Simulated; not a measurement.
Consider EuO, space group Fm-3m.

```
Eu O
1.0
     0.00000    2.57195    2.57195
     5.14390    0.00000    5.14390
     5.14390    2.57195    2.57195
Eu O
2 2
Direct
  0.00000 0.00000 0.00000
  0.00000 0.50000 0.00000
  0.50000 0.00000 0.50000
  0.50000 0.50000 0.50000
```

Level of theory: PBE with U = 6 eV on Eu f; plane-wave spin-polarised DFT, collinear, default PAW files, self-consistent single point. Run with cutoff 420 eV, 10×5×10 k-mesh, Fermi-Dirac occupations, smearing width 0.1 eV, search for lower states off, initial order antiferro q=(0,1/2,1/2) +-, supercell matrix ([1, 0, 0], [0, 2, 0], [0, 1, 1]), start orbitals atoms, starting moments 7 -7 0 0 μB. Functional: PBE with U = 6 eV on Eu f. The cell is a database entry; whether it is the phase that this substance takes at low temperature was not checked, so the results belong to this structure alone. The program's own search for lower states was off in the run that this rests on. The 4f shell is half filled, so it carries no orbital moment to first order.

**Question.** Predict the site moment.

By Hund's rule a half-filled 4f shell holds seven parallel spins, so Eu carries about 7 μB. Opposed moments of equal size cancel, so the cell has no net moment. Symmetry leaves 2 kinds of site among the 4 atoms, and equivalent atoms carry values of equal size. Of the site moment by atom, the largest in size is 6.74 μB, on Eu1.

Site moment by atom:

```tsv
atom	site moment (μB)
Eu1	6.74
Eu2	-6.74
O3	0.03
O4	-0.03
```

The run (SCF, PBE+U, spin-polarised, EuO, 4 atoms, k-mesh 10×5×10, cutoff 420 eV) took 10 s on 2 threads of Arm Neoverse V1, shared host.

[Logs and program files are shortened in this print: banners, set-up blocks, solver, clock and traceback lines can be left out without a mark of their own.]

[Logs are printed without paths, hosts, clocks, repeated set-up lines and the standing remarks that a program may print on its own settings, such as how far it seeks lower states.]

[Hosts, paths, dates, database ids (printed as entryN), source tags and the programs' standing remarks are cut or masked in the printed files.]

[Where a cell is said to come from a database of computed structures, the database is the Materials Project.]
